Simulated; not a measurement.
In doubt: one-shot GW on d or f shells is unsure, so the values of those runs are not to be relied on.

LuBi2O4Cl (P4/mmm), computed twice by G0W0.

```xyz
8
Lattice="3.8232 0.0000 0.0000 0.0000 3.8232 0.0000 0.0000 0.0000 8.8560" Properties=species:S:1:pos:R:3 pbc="T T T"
Lu    0.0000    0.0000    0.0000
Bi    1.9116    1.9116    6.3701
Bi    1.9116    1.9116    2.4859
Cl    0.0000    0.0000    4.4280
O     1.9116    0.0000    7.5099
O     0.0000    1.9116    7.5099
O     1.9116    0.0000    1.3461
O     0.0000    1.9116    1.3461
```

The cell and positions come from the Crystallography Open Database and are kept as given unless a step says otherwise. Spin-orbit coupling is left out unless a run names it.

The first (start r2SCAN, 6×6×2 mesh, 769 empty bands, screening to 190 eV, hard PAW files; 1 × NVIDIA H100 80GB HBM3 (shared by 3 runs) with 4 threads of AMD EPYC 7R13 (Zen 3), shared host) gave, on its mesh: starting gap 1.72 eV, G0W0 gap 2.64 eV, RPA ε∞ (mean) 4.80, 3.4 min.

The second gave: starting gap 1.72 eV, G0W0 gap 2.78 eV, RPA ε∞ (mean) 4.78, 9.5 min.

What was changed in the input? Choose among start, files, mesh, bands and cutoff, frequency model or another key.

Changed: empty bands from 769 to 2177 and screening cutoff (eV) from 190.0 to 380. The starting gap stayed, which rules out the functional and points to the GW step. Other changes could give like numbers; this is the one that was made.

Limits: not at the basis limit; no spin-orbit coupling.

[Paths, hosts, dates, memory and timing lines, banners, echoed tables and standing remarks are left out of the program output.]

[Logs are printed without paths, hosts, clocks, repeated set-up lines and the standing remarks that a program may print on its own settings, such as how far it seeks lower states.]

[Runs of the session that timed out or met a known fault of the program may be left out.]

[Cells called generated may have been cut or substituted from an entry of the Crystallography Open Database or the Materials Project.]

[Hosts, paths, dates, database ids (printed as entryN), source tags and the programs' standing remarks are cut or masked in the printed files.]
